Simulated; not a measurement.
# Hyperfine shifts in Li2FeSiO4 from spin-polarised DFT

Aim: the shifts that the unpaired electrons of Fe give to the NMR lines of 7Li, 29Si and 17O in Li2FeSiO4 at 340 K.

Calculated with an electronic-structure code; DFT, PBEsol+U, plane-wave PAW, default files (PAW set soft_2), collinear spin, scalar-relativistic.

## (1) The structure

It takes space group Pmn2_1 (No. 31, orthorhombic). Conventional cell: a = 6.278 Å, b = 5.351 Å, c = 4.972 Å, α = 90.00°, β = 90.00°, γ = 90.00°. Fe has 4 O at 2.00 to 2.07 Å nearest. Si has 4 O at 1.64 to 1.65 Å nearest. Nearest to O lie 1 Si at 1.64 Å and 2 Li at 1.95 Å and 1 Fe at 2.03 Å. Nearest to O lie 1 Si at 1.65 Å and 2 Li at 1.97 Å and 1 Fe at 2.07 Å. O has 1 Si at 1.65 Å and 2 Li at 1.97 to 1.99 Å and 1 Fe at 2.00 Å nearest. Li has 4 O at 1.95 to 1.99 Å nearest. Farther neighbours and most contacts between anions are not listed.

The cell is an entry of the Crystallography Open Database; it need not be the form that is stable at ambient conditions. The atoms were relaxed beforehand at this level of theory at fixed cell, with all moments parallel.

## (2) Saturated spin state

The hyperfine field is read from the state with all Fe moments parallel, which stands for the saturated paramagnet. A Hubbard U holds the open shell closer to the ion than the plain functional does, which changes how much spin reaches the ligands.

input.yaml

```yaml
crystal:
  lattice:
    - [6.27758, 0.0, 0.0]
    - [0.0, 5.35136, 0.0]
    - [0.0, 0.0, 4.97208]
  atoms:
    - { symbol: Fe, position: [0.0, 0.1724369512, 0.4996921464], spin: 4.0 }
    - { symbol: Fe, position: [0.5, 0.8275630488, 0.9996921464], spin: 4.0 }
    - { symbol: Si, position: [0.5, 0.168195373, 0.5119034833] }
    - { symbol: Si, position: [0.0, 0.831804627, 0.0119034833] }
    - { symbol: O, position: [0.0, 0.8223916934, 0.3425791269] }
    - { symbol: O, position: [0.5, 0.1776083066, 0.8425791269] }
    - { symbol: O, position: [0.5, 0.8737009793, 0.4127781859] }
    - { symbol: O, position: [0.0, 0.1262990207, 0.9127781859] }
    - { symbol: O, position: [0.7149075214, 0.3139323899, 0.4021475173] }
    - { symbol: O, position: [0.7850924786, 0.6860676101, 0.9021475173] }
    - { symbol: O, position: [0.2850924786, 0.3139323899, 0.4021475173] }
    - { symbol: O, position: [0.2149075214, 0.6860676101, 0.9021475173] }
    - { symbol: Li, position: [0.7502365825, 0.6678454422, 0.5047410115] }
    - { symbol: Li, position: [0.7497634175, 0.3321545578, 0.0047410115] }
    - { symbol: Li, position: [0.2497634175, 0.6678454422, 0.5047410115] }
    - { symbol: Li, position: [0.2502365825, 0.3321545578, 0.0047410115] }
magnetization:
  spin_polarized: true
kpoints:
  mp_grid: { grid: [4, 4, 5] }
scf:
  lower_state_search: "off"
  occupations: { method: fermi_dirac, width: 0.02 }
hamiltonian:
  xc: pbesol
  hubbard: [{ species: Fe, l: d, u_eff: 4 }]
output:
  efg:
    contact_densities: true
    quadrupole_moments_barn: { O: -0.02558, Li: -0.0401 }
  forces: false
  write_density: true
  write_potential: true
  elf: true
  volumetric_format: npy
```

The run is started by

```bash
> dft run input.yaml --threads 4 --pin off --max-ram 8192MiB --backend cpu --events-out ev --progress --plain --runs-dir out
```

Numbers of over 12 decimals in the logs are rounded to 6 here.

Output:

```text
[a pick of lines, long numbers rounded; other set-up, energy and force rows are left out]
Functional definition: PBEsol
Crystal: 16 atoms, lattice volume = 167.030 Å³
Basis set: ecut = 420 eV, 3265 PW (Γ)
Symmetry: 4 space group operations
Magnetic group: BNS 31.123 (UNI 221), of the structure as read, at distance tolerance 5.5e-5 Å
k-points: 27 of 80 (time reversal used)
Functional: x = pbesol(κ = 0.804, μ = 0.123457), c = pbesol(β = 0.046)
SCF iter   1: F=—  HF=-15462.022007 eV  |F-HF|=—  |Δ(HF+E_count)|=         —  Δρ=2.16e-1 (↑7.26e-2 ↓2.16e-1)  dr2=1.36e2  dr2_m=9.33e0  M=6.994 μB ∫|m|=6.994 μB  β_m=0.30  ethr=3.10e-3  ⟨swp⟩=6.0  Hψ=14926  notcnv=0  defer=27
preconditioner: auto → Kerker (q_TF=auto, 2.505 Å⁻¹)  [metal: Δε(μ)=0.003 eV  Ē_g=14.258 eV  σ=0.020 eV  W_gap=0.04  n_scr=38 (ndim 8)  ℏωp=25.0 eV  f_vac=0.000  D(μ)=18.14/eV (n_scr^D=240)]
SCF iter   2: F=—  HF=-15451.433342 eV  |F-HF|=—  |Δ(HF+E_count)|=    1.06e1  Δρ=5.44e-2 (↑3.65e-2 ↓5.44e-2)  dr2=9.06e0  dr2_m=5.80e-1  M=8.000 μB ∫|m|=8.042 μB  β_m=0.30  ethr=3.10e-3  ⟨swp⟩=3.6  Hψ=8714  notcnv=0  defer=647
preconditioner: auto → Resta (q_TF=auto, 2.505 Å⁻¹)  ε∞=4.0  [insulator: Δε(μ)=0.359 eV  Ē_g=14.457 eV  σ=0.020 eV  W_gap=1.00  n_scr=38 (ndim 8)  ℏωp=25.0 eV  f_vac=0.000  D(μ)=0.00/eV (n_scr^D=0)  ε∞_Penn≈4.0]
SCF iter   3: F=—  HF=-15450.674314 eV  |F-HF|=—  |Δ(HF+E_count)|=   7.59e-1  Δρ=3.51e-2 (↑1.95e-2 ↓3.51e-2)  dr2=3.10e0  dr2_m=3.04e-1  M=8.000 μB ∫|m|=8.023 μB  β_m=0.30  ethr=3.10e-3  ⟨swp⟩=2.5  Hψ=6729  notcnv=0  defer=658
SCF iter   4: F=—  HF=-15450.814450 eV  |F-HF|=—  |Δ(HF+E_count)|=   1.40e-1  Δρ=1.77e-2 (↑1.39e-2 ↓1.77e-2)  dr2=5.84e-1  dr2_m=1.61e-1  M=8.000 μB ∫|m|=8.020 μB  β_m=0.30  ethr=3.10e-3  ⟨swp⟩=2.5  Hψ=6507  notcnv=0  defer=657
SCF iter   5: F=—  HF=-15451.090657 eV  |F-HF|=—  |Δ(HF+E_count)|=   2.76e-1  Δρ=1.26e-2 (↑8.35e-3 ↓1.26e-2)  dr2=2.16e-1  dr2_m=8.90e-2  M=8.000 μB ∫|m|=8.023 μB  β_m=0.57  ethr=5.84e-4  ⟨swp⟩=2.2  Hψ=5063  notcnv=0  defer=649
SCF iter   6: F=—  HF=-15451.506218 eV  |F-HF|=—  |Δ(HF+E_count)|=   4.16e-1  Δρ=4.67e-3 (↑4.67e-3 ↓3.99e-3)  dr2=6.07e-2  dr2_m=7.10e-3  M=8.000 μB ∫|m|=8.021 μB  β_m=0.57  ethr=2.16e-4  ⟨swp⟩=2.9  Hψ=6580  notcnv=0  defer=649
SCF iter   7: F=—  HF=-15451.517406 eV  |F-HF|=—  |Δ(HF+E_count)|=   1.12e-2  Δρ=9.94e-4 (↑9.94e-4 ↓9.19e-4)  dr2=5.44e-3  dr2_m=2.74e-4  M=8.000 μB ∫|m|=8.023 μB  β_m=0.65  ethr=6.07e-5  ⟨swp⟩=2.7  Hψ=7419  notcnv=0  defer=636
SCF iter   8: F=—  HF=-15451.519607 eV  |F-HF|=—  |Δ(HF+E_count)|=   2.20e-3  Δρ=5.66e-4 (↑3.64e-4 ↓5.66e-4)  dr2=1.31e-3  dr2_m=7.32e-5  M=8.000 μB ∫|m|=8.022 μB  β_m=0.77  ethr=5.44e-6  ⟨swp⟩=2.4  Hψ=5175  notcnv=0  defer=636
SCF iter   9: F=—  HF=-15451.520688 eV  |F-HF|=—  |Δ(HF+E_count)|=   1.08e-3  Δρ=3.35e-4 (↑1.63e-4 ↓3.35e-4)  dr2=1.97e-4  dr2_m=3.54e-5  M=8.000 μB ∫|m|=8.022 μB  β_m=0.88  ethr=1.31e-6  ⟨swp⟩=2.0  Hψ=5132  notcnv=0  defer=636
SCF iter  10: F=—  HF=-15451.521139 eV  |F-HF|=—  |Δ(HF+E_count)|=   4.51e-4  Δρ=2.35e-4 (↑8.53e-5 ↓2.35e-4)  dr2=5.76e-5  dr2_m=1.91e-5  M=8.000 μB ∫|m|=8.022 μB  β_m=0.94  ethr=1.97e-7  ⟨swp⟩=2.1  Hψ=5690  notcnv=0  defer=636
SCF iter  11: F=—  HF=-15451.521292 eV  |F-HF|=—  |Δ(HF+E_count)|=   1.53e-4  Δρ=2.06e-4 (↑1.05e-4 ↓2.06e-4)  dr2=6.41e-5  dr2_m=1.24e-5  M=8.000 μB ∫|m|=8.022 μB  β_m=0.97  ethr=5.76e-8  ⟨swp⟩=2.0  Hψ=5781  notcnv=0  defer=636
SCF iter  12: F=—  HF=-15451.521595 eV  |F-HF|=—  |Δ(HF+E_count)|=   3.03e-4  Δρ=1.19e-4 (↑6.94e-5 ↓1.19e-4)  dr2=3.40e-5  dr2_m=3.38e-6  M=8.000 μB ∫|m|=8.022 μB  β_m=0.96  ethr=5.76e-8  ⟨swp⟩=2.5  Hψ=5912  notcnv=0  defer=636
SCF iter  13: F=—  HF=-15451.521671 eV  |F-HF|=—  |Δ(HF+E_count)|=   7.59e-5  Δρ=5.55e-5 (↑4.17e-5 ↓5.55e-5)  dr2=4.86e-6  dr2_m=1.16e-6  M=8.000 μB ∫|m|=8.022 μB  β_m=0.98  ethr=3.40e-8  ⟨swp⟩=2.4  Hψ=5887  notcnv=0  defer=636
SCF iter  14: F=—  HF=-15451.521692 eV  |F-HF|=—  |Δ(HF+E_count)|=   2.12e-5  Δρ=5.34e-5 (↑3.13e-5 ↓5.34e-5)  dr2=4.89e-6  dr2_m=8.27e-7  M=8.000 μB ∫|m|=8.022 μB  β_m=0.99  ethr=4.86e-9  ⟨swp⟩=2.4  Hψ=5892  notcnv=0  defer=636
SCF iter  15: F=—  HF=-15451.521705 eV  |F-HF|=—  |Δ(HF+E_count)|=   1.29e-5  Δρ=3.71e-5 (↑1.29e-5 ↓3.71e-5)  dr2=1.22e-6  dr2_m=4.70e-7  M=8.000 μB ∫|m|=8.022 μB  β_m=1.00  ethr=4.86e-9  ⟨swp⟩=2.2  Hψ=5878  notcnv=0  defer=636
SCF iter  16: F=—  HF=-15451.521711 eV  |F-HF|=—  |Δ(HF+E_count)|=   5.27e-6  Δρ=2.90e-5 (↑1.12e-5 ↓2.90e-5)  dr2=1.01e-6  dr2_m=2.69e-7  M=8.000 μB ∫|m|=8.022 μB  β_m=1.00  ethr=1.22e-9  ⟨swp⟩=2.1  Hψ=5866  notcnv=0  defer=636
SCF iter  17: F=—  HF=-15451.521719 eV  |F-HF|=—  |Δ(HF+E_count)|=   8.31e-6  Δρ=2.68e-5 (↑2.45e-5 ↓2.68e-5)  dr2=3.02e-6  dr2_m=4.24e-8  M=8.000 μB ∫|m|=8.022 μB  β_m=0.78  ethr=1.01e-9  ⟨swp⟩=2.6  Hψ=6066  notcnv=0  defer=636
SCF iter  18: F=-15451.521719 eV  HF=-15451.521719 eV  |F-HF|=4.11e-8  |Δ(HF+E_count)|=   4.22e-7  Δρ=3.34e-6 (↑3.34e-6 ↓3.18e-6)  dr2=7.12e-8  dr2_m=1.96e-9  M=8.000 μB ∫|m|=8.022 μB  ethr=1.00e-10  ⟨swp⟩=10.9  Hψ=18621  notcnv=0
SCF 1 converged in 18 iterations: F = -15451.521719 eV  dr2 = 7.12e-8
SCF converged after 18 iterations
Magnetization: 8.0000 μB (54.0000 up, 46.0000 down)
Absolute magnetization: 8.0219 μB (∫|ρ↑−ρ↓|, with the PAW one-centre terms)
Per-site moments (μB) at R_I (Å): [(3.297466, 0.826191), (3.297466, 0.826191), (0.0034321, 0.678528), (0.0034321, 0.678528), (0.039601, 0.678528), (0.039601, 0.678528), (0.037063, 0.681127), (0.037063, 0.681127), (0.036441, 0.681075), (0.036441, 0.681075), (0.036441, 0.681075), (0.036441, 0.681075), (0.000747317, 0.803308), (0.000747317, 0.803308), (0.000747317, 0.803308), (0.000747317, 0.803308)]
Free energy (F): -15451.521719 eV
Fermi energy:    7.447299 eV
--- PAW observables at the nuclei: V_zz in 10²¹ V/m², potentials from the cell's mean, atoms counted from 1 ---
  atom   1  Fe V_zz =   -15.069844   η = 0.8231   by run symmetry: allowed
            electrostatic potential = -3201.043423 V   contact ρ = 100332.874388 e/Å³   contact ρ_s (e/Å³): all electrons -3.313228, valence +5.398405
  atom   2  Fe V_zz =   -15.069844   η = 0.8231   by run symmetry: allowed
            electrostatic potential = -3201.043423 V   contact ρ = 100332.874388 e/Å³   contact ρ_s (e/Å³): all electrons -3.313228, valence +5.398405
  atom   3  Si V_zz =    +0.306039   η = 0.4891   by run symmetry: allowed
            electrostatic potential = -1357.566053 V   contact ρ = 12754.056124 e/Å³   contact ρ_s (e/Å³): all electrons +0.106718, valence +0.110201
  atom   4  Si V_zz =    +0.306039   η = 0.4891   by run symmetry: allowed
            electrostatic potential = -1357.566053 V   contact ρ = 12754.056124 e/Å³   contact ρ_s (e/Å³): all electrons +0.106718, valence +0.110201
  atom   5  O  V_zz =    +4.146686   η = 0.7882   by run symmetry: allowed   C_q = -2.5648 MHz
            electrostatic potential = -621.069217 V   contact ρ = 2141.813500 e/Å³   contact ρ_s (e/Å³): all electrons +0.338046, valence +0.410465
  atom   6  O  V_zz =    +4.146686   η = 0.7882   by run symmetry: allowed   C_q = -2.5648 MHz
            electrostatic potential = -621.069217 V   contact ρ = 2141.813500 e/Å³   contact ρ_s (e/Å³): all electrons +0.338046, valence +0.410465
  atom   7  O  V_zz =    +4.540333   η = 0.7664   by run symmetry: allowed   C_q = -2.8083 MHz
            electrostatic potential = -620.918237 V   contact ρ = 2141.919416 e/Å³   contact ρ_s (e/Å³): all electrons +0.375957, valence +0.441335
  atom   8  O  V_zz =    +4.540333   η = 0.7664   by run symmetry: allowed   C_q = -2.8083 MHz
            electrostatic potential = -620.918237 V   contact ρ = 2141.919416 e/Å³   contact ρ_s (e/Å³): all electrons +0.375957, valence +0.441335
  atom   9  O  V_zz =    +5.043656   η = 0.5460   by run symmetry: allowed   C_q = -3.1196 MHz
            electrostatic potential = -620.811717 V   contact ρ = 2141.668346 e/Å³   contact ρ_s (e/Å³): all electrons +0.252446, valence +0.321257
  atom  10  O  V_zz =    +5.043656   η = 0.5460   by run symmetry: allowed   C_q = -3.1196 MHz
            electrostatic potential = -620.811717 V   contact ρ = 2141.668346 e/Å³   contact ρ_s (e/Å³): all electrons +0.252446, valence +0.321257
  atom  11  O  V_zz =    +5.043656   η = 0.5460   by run symmetry: allowed   C_q = -3.1196 MHz
            electrostatic potential = -620.811717 V   contact ρ = 2141.668346 e/Å³   contact ρ_s (e/Å³): all electrons +0.252446, valence +0.321257
  atom  12  O  V_zz =    +5.043656   η = 0.5460   by run symmetry: allowed   C_q = -3.1196 MHz
            electrostatic potential = -620.811717 V   contact ρ = 2141.668346 e/Å³   contact ρ_s (e/Å³): all electrons +0.252446, valence +0.321257
  atom  13  Li V_zz =    -0.036848   η = 0.8368   by run symmetry: allowed   C_q = +0.0357 MHz
            electrostatic potential = -169.593501 V   contact ρ = 93.079267 e/Å³   contact ρ_s (e/Å³): all electrons +0.001165, valence +0.001244
  atom  14  Li V_zz =    -0.036848   η = 0.8368   by run symmetry: allowed   C_q = +0.0357 MHz
            electrostatic potential = -169.593501 V   contact ρ = 93.079267 e/Å³   contact ρ_s (e/Å³): all electrons +0.001165, valence +0.001244
  atom  15  Li V_zz =    -0.036848   η = 0.8368   by run symmetry: allowed   C_q = +0.0357 MHz
            electrostatic potential = -169.593501 V   contact ρ = 93.079267 e/Å³   contact ρ_s (e/Å³): all electrons +0.001165, valence +0.001244
  atom  16  Li V_zz =    -0.036848   η = 0.8368   by run symmetry: allowed   C_q = +0.0357 MHz
            electrostatic potential = -169.593501 V   contact ρ = 93.079267 e/Å³   contact ρ_s (e/Å³): all electrons +0.001165, valence +0.001244
--- Band table (eV; the first three rows and the last of 54) ---
  k-point 0 ↑: bands = ["-81.9383", "-81.9382", "-49.0054", "-49.0053", "-48.1337", "-48.1337", "-47.2140", "-47.2140", "-36.6004", "-36.5925", "-36.5913", "-36.5833", "-13.2072", "-12.8864", "-11.7858", "-11.7151", "-11.6738", "-11.6091", "-11.5929", "-11.4653", "-0.9242", "-0.8545", "-0.1516", "-0.0281", "0.1309", "0.4678", "0.4914", "0.6207", "0.8042", "1.1338", "1.2502", "1.3752", "1.6513", "1.9696", "2.0589", "2 [...]
  k-point 1 ↑: bands = ["-81.9383", "-81.9382", "-49.0054", "-49.0053", "-48.1337", "-48.1337", "-47.2140", "-47.2140", "-36.5995", "-36.5922", "-36.5916", "-36.5842", "-13.1572", "-12.8891", "-11.7765", "-11.7034", "-11.6859", "-11.6176", "-11.6133", "-11.5003", "-0.9836", "-0.9754", "-0.0625", "-0.0358", "0.1531", "0.4169", "0.6055", "0.6947", "0.8347", "1.0725", "1.1315", "1.2214", "1.8255", "1.8676", "2.0742", "2 [...]
  k-point 2 ↑: bands = ["-81.9383", "-81.9383", "-49.0054", "-49.0054", "-48.1337", "-48.1337", "-47.2140", "-47.2140", "-36.5971", "-36.5943", "-36.5894", "-36.5866", "-13.0382", "-12.9298", "-11.7507", "-11.7161", "-11.6885", "-11.6520", "-11.6132", "-11.5669", "-1.0943", "-1.0757", "-0.0605", "-0.0432", "0.2164", "0.3128", "0.7254", "0.8594", "0.8966", "0.9553", "0.9737", "0.9919", "2.0587", "2.1289", "2.2224", "2 [...]
  k-point 26 ↓: bands = ["-77.8210", "-77.8210", "-44.4191", "-44.4191", "-44.1315", "-44.1315", "-43.7272", "-43.7272", "-36.5925", "-36.5925", "-36.5897", "-36.5897", "-12.8116", "-12.8116", "-11.7155", "-11.7155", "-11.5485", "-11.5485", "-11.4858", "-11.4858", "-0.7394", "-0.7394", "0.8839", "0.8839", "1.2129", "1.2129", "1.6281", "1.6281", "1.9333", "1.9333", "2.3145", "2.3145", "2.9251", "2.9251", "3.1047", "3. [...]
Occupation matrices written to <dir>
```

The job ended after 32 s (4 threads of Arm Neoverse V2, shared host; peak memory 0.91 GiB; 2.1 min of CPU time).

The cell holds 8.00 μB on 2 Fe, so S = 2.00. The contact field is B = (2μ₀/3) μB ρ_s, 7.769 T for 1 e/Å³, and A_iso = γB/(2πS) sums over all ions. The valence part leaves out the polarisation of the shells that the files keep in the core (H has none; for Li and Na most or all inner electrons count as valence):

```tsv
site	atom	atoms in cell	links to Fe	field (T)	valence part (T)	A_iso (MHz)
Li	13	4	4 Fe through links of 99 to 103° (4)	0.00905	0.00967	0.0749
Si	3	2	4 Fe through links of 111 to 118° (4)	0.829	0.856	-3.51
O(1)	5	2	bonded to 1 Fe at 2.03 Å	2.63	3.19	-7.58
O(2)	7	2	bonded to 1 Fe at 2.07 Å	2.92	3.43	-8.43
O(3)	9	4	bonded to 1 Fe at 2.00 Å	1.96	2.50	-5.66
```

Spin density in the bc plane at fractional x = 0.000, with atoms of Fe and Si and O within 0.2 Å of it.

Ten even steps from '0' (0.0 e/Å³) to '9' (6.0 e/Å³), each cell a mean:
```
000000000000000
000000000000000
000000000000000
000000000000000
001000000000000
016510000000000
039710000000000
013200000000000
000000000000000
000000000000000
000000000000000
000000000000000
000000000000000
```
Columns run along b (5.4 Å), rows up along c (5.0 Å). Atoms in or near the plane, at fractional coordinates: Fe at (0.17, 0.50), Si at (0.83, 0.01), O at (0.82, 0.34), O at (0.13, 0.91).

(Part 1 of 2 ends here.)

[Logs are printed without paths, hosts, clocks, repeated set-up lines and the standing remarks that a program may print on its own settings, such as how far it seeks lower states.]

[Hosts, paths, dates, database ids (printed as entryN), source tags and the programs' standing remarks are cut or masked in the printed files.]
